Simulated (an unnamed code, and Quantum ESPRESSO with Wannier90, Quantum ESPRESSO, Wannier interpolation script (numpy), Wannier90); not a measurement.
**ZnPt in the unnamed code and in Quantum ESPRESSO with Wannier90**

Aim: run one cell of ZnPt through two programs and see how far the Hall conductivities agree.

Program: unnamed code, and Quantum ESPRESSO with Wannier90. Level of theory: PBE, plane waves, spinors with spin–orbit coupling; Wannier interpolation. Results are calculated unless marked as measured.

### 1. Set-up

Symmetry: P4/mmm, No. 123, tetragonal system. The conventional cell has a = 2.864 Å, b = 2.864 Å, c = 3.510 Å, α = 90.00°, β = 90.00°, γ = 90.00°. Zn has 8 Pt at 2.68 Å and 4 Zn at 2.86 Å nearest. Nearest to Pt lie 8 Zn at 2.68 Å and 4 Pt at 2.86 Å. Farther neighbours are not listed.

The cell is taken from the Crystallography Open Database. 

### 2. SCF on spinors, the unnamed code

A spin Hall current needs spin–orbit coupling here, so the states are spinors from the start. The run fixes the density and the energy scale for the windows of the Wannier step. A path through the zone is solved too, as a test for the model.

Contents of input.yaml:

```yaml
crystal:
  lattice:
    - [2.864, 0.0, 0.0]
    - [0.0, 2.864, 0.0]
    - [0.0, 0.0, 3.51]
  atoms:
    - { symbol: Zn, position: [0.5, 0.5, 0.5] }
    - { symbol: Pt, position: [0.0, 0.0, 0.0] }
kpoints:
  mp_grid: { grid: [7, 7, 6] }
  band_path:
    path:
      - [0.0, 0.0, 0.0]
      - [0.0, 0.5, 0.0]
      - [0.5, 0.5, 0.0]
      - [0.0, 0.0, 0.0]
      - [0.0, 0.0, 0.5]
      - [0.0, 0.5, 0.5]
    npoints: 15
scf:
  occupations: { method: fermi_dirac, width: 0.05 }
  n_extra_bands: 16
  max_iter: 120
hamiltonian:
  xc: pbe
magnetization:
  noncollinear: true
  spin_orbit: true
output:
  write_bands: true
  eigenvalues: true
checkpoint:
  write: ck
```

Launch:

```
dft run input.yaml --threads 2 --pin off --max-ram 6144MiB --backend cpu --events-out ev --progress --plain --runs-dir out
```

Numbers of over 12 decimals in the logs are rounded to 6 here.

The program printed:

```text
scf.n_extra_bands = 16 over 30 filled bands (N_el = 30.0): the run solves 46 bands
Engine: dft, x86_64-unknown-linux-gnu
Pseudopotentials: kind: paw_fr
Pseudopotential: Zn, paw_fr, valence charge 12, recommended cutoff 420 eV (normal), Zn.paw#standard-fr
Pseudopotential: Pt, paw_fr, valence charge 18, recommended cutoff 420 eV (normal), Pt.paw#standard-fr
Functional definition: PBE
[...]
k-point 0: bands = [... 26 lower, 16.5011, 16.5011, 17.3298, 17.3298, 20.2988, 20.2988, 25.9590, 25.9590, ... 12 higher]
  k-point 1: bands = [... 26 lower, 16.3200, 16.3200, 17.2430, 17.2430, 18.7247, 18.7247, 26.6332, 26.6332, ... 12 higher]
  k-point 2: bands = [... 26 lower, 15.9391, 15.9391, 16.8823, 16.8823, 17.1343, 17.1343, 28.6079, 28.6079, ... 12 higher]
  k-point 39: bands = [... 26 lower, 17.6040, 17.6040, 20.7907, 20.7907, 21.0163, 21.0163, 22.3434, 22.3434, ... 12 higher]
[key lines of the parts left out:]
SCF converged after 8 iterations
Magnetization: |M| = 0.0000 μB,  M = (+0.0000, +0.0000, +0.0000) μB
Free energy (F): -15877.791695 eV
Fermi energy:    18.115417 eV
```

The job ended after 14 s (2 threads of Intel Xeon at 2.70GHz, shared host; peak memory 0.49 GiB).

Read from the output:

```
Fermi energy : 18.12 eV
```

The run, held to time reversal, converged; its Fermi energy lies at 18.12 eV on this program's zero.

### 3. Wannier functions

The dense sums are done on a tight-binding model made from this coarse mesh. The frozen window covers the Fermi energy, where the model has to be best; the outer window reaches high to give the trial orbitals states to project on.

Trial orbitals: Zn 4s, Zn 4p, Zn 3d, Pt 6s, Pt 6p and Pt 5d (36 spinor functions). The windows are counted from the Fermi energy of the run before: outer to 42.0 eV above it, frozen to 3.0 eV.

input.yaml, the sections that differ from step 2:

```yaml
kpoints:
  mp_grid: { grid: [7, 7, 6] }
checkpoint:
  read: ck
output:
  wannier:
    kmesh: [5, 5, 4]
    projections:
      - { species: Zn, l: s, shell: 4 }
      - { species: Zn, l: p, shell: 4 }
      - { species: Zn, l: d, shell: 3 }
      - { species: Pt, l: s, shell: 6 }
      - { species: Pt, l: p, shell: 6 }
      - { species: Pt, l: d, shell: 5 }
    seedname: w
    disentanglement: { window: [7.44, 60.16], frozen_window: [7.44, 21.12] }
# crystal, scf, hamiltonian, magnetization: as in step 2
```

The program printed:

```text
Zn: the file doesn't list 4p, so it is added from the neutral free atom; the dataset's partial waves leave at most 2.0e-4 of an orbital's norm unspanned inside its sphere
Pt: the file doesn't list 6p, so it is added from the neutral free atom; the dataset's partial waves leave at most 1.5e-2 of an orbital's norm unspanned inside its sphere
[...]
Crystal: 2 atoms, lattice volume = 28.791 Å³
[...]
k-point 0: bands = [... 26 lower, 16.5012, 16.5012, 17.3298, 17.3298, 20.2988, 20.2988, 25.9590, 25.9590, ... 12 higher]
  k-point 1: bands = [... 26 lower, 16.3200, 16.3200, 17.2431, 17.2431, 18.7247, 18.7247, 26.6332, 26.6332, ... 12 higher]
  k-point 2: bands = [... 26 lower, 15.9391, 15.9391, 16.8824, 16.8824, 17.1344, 17.1344, 28.6079, 28.6079, ... 12 higher]
  k-point 39: bands = [... 26 lower, 17.6041, 17.6041, 20.7907, 20.7907, 21.0162, 21.0162, 22.3434, 22.3434, ... 12 higher]
[key lines of the parts left out:]
SCF converged after 3 iterations
Magnetization: |M| = 0.0000 μB,  M = (+0.0000, +0.0000, +0.0000) μB
Free energy (F): -15877.791695 eV
Fermi energy:    18.115440 eV
```

Run time: 30 s. Hardware: 2 threads; peak memory 0.79 GiB.

The run wrote the overlaps, projections and energies for the next step.

### 4. Sums over the zone

The spin Berry curvature peaks sharply where spin–orbit coupling splits states near the Fermi energy, so the sum is repeated on finer meshes, and a temperature smooths the occupation step.

A script picks the subspace from the projections, lowers the spread by a short descent, and takes spin and orbital operators from the orthonormalised projections. Pairs of states closer than 0.02 eV are damped in the spin and orbital sums (the key broadening serves the optics alone). Meshes are rounded to multiples of the Wannier mesh, and the results are averaged over the point group, which imposes its zeros and equalities. The tops of the windows are set anew from the energies on the Wannier mesh. The key l_leaves_out drops the listed p shells from the orbital operator. 

Contents of berry.in:

```
seed = w
model = projections
fermi_energy = 18.11542
temperature = 100
threads = 2
electrons = 22
meshes = 20 20 16  40 40 32  65 65 52
reduce_mesh = true
outer_window = 7.44 58.67
frozen_window = 7.44 21.12
subspace_iterations = 15
spread_steps = 150
start = atomic
l_leaves_out = 2 5  # p shells of the metals
broadening = 0.2
bands_file = bands.tsv
path = 0 0 0  0 0.5 0  0.5 0.5 0  0 0 0  0 0 0.5  0 0.5 0.5
check_window = 1.5
```

Launch:

```
python berry.py berry.in
```

The program printed:

```text
Wannier interpolation of Berry-phase quantities

 bands 80, functions 36, k-points 100 (5 5 4), neighbours 6
 states in the outer window: 64 to 70; frozen: 22 to 24
 subspace: Omega_I = 22.9028 A^2 after 15 iterations; least singular value of the projections 8.77e-02; spread descent 59 steps; share on the trial orbitals 0.9908
 total spread 37.4719 A^2
   n      centre (A)                     spread (A^2)
   1    1.4316    1.4321    1.7550     1.2949
   2    1.4325    1.4320    1.7550     1.2949
   3    1.4320    1.4320    1.7550     1.4993
   4    1.4320    1.4320    1.7550     1.4993
   5    1.4324    1.4320    1.7550     1.4647
   6    1.4315    1.4320    1.7550     1.4647
[...]
sums are averaged over 32 operations of the point group (16 with time reversal)
 Fermi level of the model for 22 electrons at 100 K: 17.9764 eV (-139 meV from the typed one)

 bands on the path within 1.5 eV of the Fermi level: miss against the run's own, r.m.s. 20.2 meV, largest 55 meV (434 levels)
 model ready after 29 s

 anomalous Hall conductivity at the Fermi level (S/cm)
   mesh            T = 0: yz          zx          xy    |  T: yz          zx          xy       seconds   points summed
   20   20   16          0.0         0.0         0.0  |         0.0         0.0         0.0      18.3      6400
   40   40   32          0.0         0.0         0.0  |         0.0         0.0         0.0      21.4      7500
   65   65   52          0.0         0.0         0.0  |         0.0         0.0         0.0      54.0     19600
 mesh 20 20 16: spin Hall z:xy x:yz y:zx     304.8     526.8     462.4; orbital     796.4     546.3    1299.0; Nernst   0.000   0.000   0.000
 mesh 40 40 32: spin Hall z:xy x:yz y:zx     300.0     536.6     466.7; orbital     800.2     541.2    1326.9; Nernst   0.000   0.000   0.000
 mesh 65 65 52: spin Hall z:xy x:yz y:zx     288.3     528.2     458.6; orbital     797.9     545.2    1325.6; Nernst   0.000   0.000   0.000
 largest part removed by the averaging on the shifted mesh 20 20 16 (noise of model and mesh): ahc 0, shc 4, ohc 18

 at the Fermi level, T = 100 K: states below 22.001, density of states 0.524 /eV a cell
[...]
plasma energies xx yy zz (eV):    7.174    7.174    8.552
[...]
spin Hall conductivity ((hbar/e) S/cm); rows current, columns field
   x         0.0        0.0        0.0
             0.0        0.0      528.2
             0.0     -458.6        0.0
   y         0.0        0.0     -528.2
             0.0        0.0        0.0
           458.6        0.0        0.0
   z         0.0      288.3        0.0
          -288.3        0.0        0.0
             0.0        0.0        0.0
 orbital (atom-centred) Hall conductivity ((hbar/e) S/cm); rows current, columns field
   x         0.0        0.0        0.0
             0.0        0.0      545.2
             0.0    -1325.6        0.0
   y         0.0        0.0     -545.2
             0.0        0.0        0.0
          1325.6        0.0        0.0
   z         0.0      797.9        0.0
          -797.9        0.0        0.0
             0.0        0.0        0.0
[...]
done after 123 s
```

The job ended after 2.1 min (2 threads; peak memory 0.43 GiB; 3.7 min of CPU time).

Counting electrons on the dense mesh moves the Fermi energy by -139 meV from the typed one; the mesh and smearing of the self-consistent run and the miss of the model all enter. All sums of the script use the moved value.

The model follows the run's bands within 1.5 eV of the Fermi energy to 20 meV r.m.s. and 55 meV at worst, inside the 50 and 400 meV that were set as limits.

On the meshes from coarse to fine the spin Hall component z:xy at 100 K reads 305, 300 and 288 (hbar/e) S/cm. The last step changes it by about 4 %.

T = 100 K, mesh [65, 65, 52]. Spin Hall conductivity against shift of the Fermi energy, zero at the neutral filling; values in (hbar/e) S/cm:

```tsv
shift of the Fermi energy (eV)	z:xy	x:yz	y:zx
-1.50	-32.6	909	1302
-1.40	52.6	1099	1301
-1.30	96.4	1283	1397
-1.20	232	1316	1407
-1.10	410	1294	1387
-1.00	485	1190	1277
-0.90	501	1056	1118
-0.80	432	920	943
-0.65	380	770	761
-0.55	356	699	677
-0.45	338	647	617
-0.35	321	603	564
-0.25	306	569	524
-0.15	294	544	490
-0.05	295	531	467
0.00	288	528	459
0.05	291	527	452
0.15	296	525	454
0.25	264	502	446
0.35	216	475	432
0.45	181	445	418
0.55	149	424	405
0.65	125	396	389
0.80	88.4	366	372
0.90	78	347	358
1.00	52.7	330	349
1.10	45.6	319	343
1.20	27	303	334
1.30	22.5	291	324
1.40	19.1	281	319
1.50	15.7	272	311
```

### 5. SCF on spinors, Quantum ESPRESSO

The second program starts from the same cell.

Contents of scf.in:

```
&control
  calculation = 'scf', prefix = 'w', outdir = './tmp', pseudo_dir = './pseudo'
/
&system
  ibrav = 0, nat = 2, ntyp = 2
  ecutwfc = 71
  occupations = 'smearing', smearing = 'fd', degauss = 0.003675
  nbnd = 55
  noncolin = .true., lspinorb = .true.
/
&electrons
  conv_thr = 1e-09, mixing_beta = 0.4, mixing_mode = 'plain', electron_maxstep = 100
/
CELL_PARAMETERS angstrom
 2.86400000 0.00000000 0.00000000
 0.00000000 2.86400000 0.00000000
 0.00000000 0.00000000 3.51000000
ATOMIC_SPECIES
 Zn 1.0 Zn.upf
 Pt 1.0 Pt.upf
ATOMIC_POSITIONS crystal
 Zn 0.50000000 0.50000000 0.50000000
 Pt 0.00000000 0.00000000 0.00000000
K_POINTS automatic
 7 7 6 0 0 0
```

Launch:

```
OMP_NUM_THREADS=1 mpirun -n 2 pw.x -nk 2 -in scf.in > scf.out
```

The program printed:

```text
[excerpt: banner, timings and solver notes left out]
Program PWSCF v.7.5 starts
     bravais-lattice index     =            0
     lattice parameter (alat)  =       5.4122  a.u.
     unit-cell volume          =     194.2897 (a.u.)^3
     number of atoms/cell      =            2
     number of atomic types    =            2
     number of electrons       =        38.00
     number of Kohn-Sham states=           55
[...]
Called by electrons:
     Called by c_bands:
     Called by *egterg:
     Called by h_psi:
     General routines
     Parallel routines
=------------------------------------------------------------------------------=
   JOB DONE.
=------------------------------------------------------------------------------=
=------------------------------------------------------------------------------=
   JOB DONE.
=------------------------------------------------------------------------------=
[key lines of the parts left out:]
!    total energy              =    -679.73457222 Ry
the Fermi energy is    20.2791 ev
convergence has been achieved in  10 iterations
```

Numbers from this step:

```
Fermi energy : 20.28 eV
```

The run, held to time reversal, converged; its Fermi energy lies at 20.28 eV on this program's zero.

### 6. Non-self-consistent run

This interface needs every point of a uniform mesh, without symmetry, and many empty states for the outer window.

Contents of nscf.in:

```
&control
  calculation = 'nscf', prefix = 'w', outdir = './tmp', pseudo_dir = './pseudo', verbosity = 'low'
/
&system
  ibrav = 0, nat = 2, ntyp = 2
  ecutwfc = 71
  occupations = 'smearing', smearing = 'fd', degauss = 0.003675
  nbnd = 90
  noncolin = .true., lspinorb = .true.
  nosym = .true., noinv = .true.
/
&electrons
  conv_thr = 1e-09, mixing_beta = 0.4, mixing_mode = 'plain', electron_maxstep = 100, diago_full_acc = .true.
/
CELL_PARAMETERS angstrom
 2.86400000 0.00000000 0.00000000
 0.00000000 2.86400000 0.00000000
 0.00000000 0.00000000 3.51000000
ATOMIC_SPECIES
 Zn 1.0 Zn.upf
 Pt 1.0 Pt.upf
ATOMIC_POSITIONS crystal
 Zn 0.50000000 0.50000000 0.50000000
 Pt 0.00000000 0.00000000 0.00000000
K_POINTS crystal
100
 0.0000000000 0.0000000000 0.0000000000 0.01000000
 0.0000000000 0.0000000000 0.2500000000 0.01000000
 0.0000000000 0.0000000000 0.5000000000 0.01000000
 ... (the rest of the uniform mesh)
```

Launch:

```
OMP_NUM_THREADS=1 mpirun -n 2 pw.x -nk 2 -in nscf.in > nscf.out
```

The program printed:

```text
[excerpt: banner, timings and solver notes left out]
[banner, memory and clock lines left out]
     bravais-lattice index     =            0
     lattice parameter (alat)  =       5.4122  a.u.
     unit-cell volume          =     194.2897 (a.u.)^3
     number of atoms/cell      =            2
     number of atomic types    =            2
     number of electrons       =        38.00
     number of Kohn-Sham states=           90
     kinetic-energy cutoff     =      71.0000  Ry
     charge density cutoff     =     284.0000  Ry
[...]
Check: negative core charge=   -0.000003
     The potential is recalculated from file :
     ./tmp/w.save/charge-density
     Starting wfcs are   40 randomized atomic wfcs +   50 random wfcs
     Band Structure Calculation
     End of band structure calculation
     Number of k-points >= 100: set verbosity='high' to print the bands.
     the Fermi energy is    20.1230 ev
     (compare with:    20.2791 eV, computed in scf)
     XML data file, pseudopotentials, collected wavefunctions
```

Hardware: 2 MPI ranks.

### 7. Overlaps, projections and spin matrices

Overlaps between neighbouring points give spreads and the position operator; the spin matrices serve the spin current.

Contents of pw2wan.in:

```
&inputpp
  outdir = './tmp', prefix = 'w', seedname = 'w'
  write_mmn = .true., write_amn = .true., write_spn = .true., spn_formatted = .true.
/
```

Launch:

```
OMP_NUM_THREADS=1 mpirun -n 2 pw2wannier90.x -in pw2wan.in > pw2wannier90.out
```

The program printed:

```text
[excerpt: banner, timings and solver notes left out]
[banner, memory and clock lines left out]
     Reading nscf_save data
     ./tmp/w.save/
     IMPORTANT: XC functional enforced from input :
     Exchange-correlation= PBE
                           (   1   4   3   4   0   0   0)
     Any further DFT definition will be discarded
     Please, verify this is what you really want
     Check: negative core charge=   -0.000003
     Reading collected, re-writing distributed wavefunctions
      Spin CASE ( non-collinear )
  Wannier mode is: standalone
  -----------------
[...]
0.500000    0.500000    0.612779  0  1  1    1.000000
[... cut ...]
  *** Compute  A projections
  Number of local k points =      100
  AMN calculated
  ---------------
  *** Compute  M
  ---------------
  Number of local k points =      100
  MMN calculated
  ------------------
  *** Compute  Spin
  ------------------
  Number of local k points =      100
  SPIN calculated
  *** Orbital terms are not computed
  *** SHC terms are not computed
  ----------------
  *** Write bands
  ----------------
  *** Plot info is not printed
  *** Parity info is not printed
  ------------
  *** Stop pp
  ------------
     Internal routines:
     Internal routines:
```

### 8. Wannier90

The subspace is chosen for smoothness across the zone with the frozen states kept; with no localisation steps the functions are the projections of the trial orbitals on that subspace.

Contents of w.win:

```
num_wann = 36
num_bands = 74
exclude_bands = 1-16
dis_win_max = 62.5
dis_froz_max = 23.28
dis_num_iter = 40
dis_conv_tol = 1e-7
dis_mix_ratio = 0.8
num_iter = 0
conv_tol = 1e-6
conv_window = 4
num_print_cycles = 50
guiding_centres = true
spinors = true
spn_formatted = true
write_u_matrices = true
begin projections
f=0.500000,0.500000,0.500000:s;p;d
f=0.000000,0.000000,0.000000:s;p;d
end projections
begin unit_cell_cart
ang
 2.86400000 0.00000000 0.00000000
 0.00000000 2.86400000 0.00000000
 0.00000000 0.00000000 3.51000000
end unit_cell_cart
begin atoms_frac
Zn 0.50000000 0.50000000 0.50000000
Pt 0.00000000 0.00000000 0.00000000
end atoms_frac
mp_grid = 5 5 4
begin kpoints
 0.0000000000 0.0000000000 0.0000000000
 0.0000000000 0.0000000000 0.2500000000
 0.0000000000 0.0000000000 0.5000000000
 ... (the rest of the uniform mesh)
end kpoints
```

Launch:

```
OMP_NUM_THREADS=1 mpirun -n 2 wannier90.x w > wannier90.out
```

The program printed:

```text
[excerpt: banners, tables of k-points and intermediate centres left out]
                                    SYSTEM
                                    ------
                              Lattice Vectors (Ang)
                    a_1     2.864000   0.000000   0.000000
                    a_2     0.000000   2.864000   0.000000
                    a_3     0.000000   0.000000   3.510000
                   Unit Cell Volume:      28.79076  (Ang^3)
                        Reciprocal-Space Vectors (Ang^-1)
                    b_1     2.193850   0.000000   0.000000
[...]
 All done: wannier90 exiting
```

Wannier90's subspace iteration was stopped at its cap, which is common practice; the check of the interpolation is the first test of the model.

Read from the output:

```yaml
gauge_invariant_spread: 22.89 Å²
diagonal_spread: 3.93e-4 Å²
off_diagonal_spread: 18.71 Å²
total_spread: 41.60 Å²
```

Interpolated by postw90 (geninterp) along a path through the zone, the model misses the run's bands near the Fermi energy by 18 meV r.m.s. (56 meV at most).

(Continued in part 2 of 2.)

[Logs and program files are shortened in this print: banners, set-up blocks, solver, clock and traceback lines can be left out without a mark of their own.]

[Logs are printed without paths, hosts, clocks, repeated set-up lines and the standing remarks that a program may print on its own settings, such as how far it seeks lower states.]

[Hosts, paths, dates, database ids (printed as entryN), source tags and the programs' standing remarks are cut or masked in the printed files.]

[Where a cell is said to come from a database of computed structures, the database is the Materials Project.]

[Lattice constants of own cells that a recipe calls measured were typed without a cited source.]
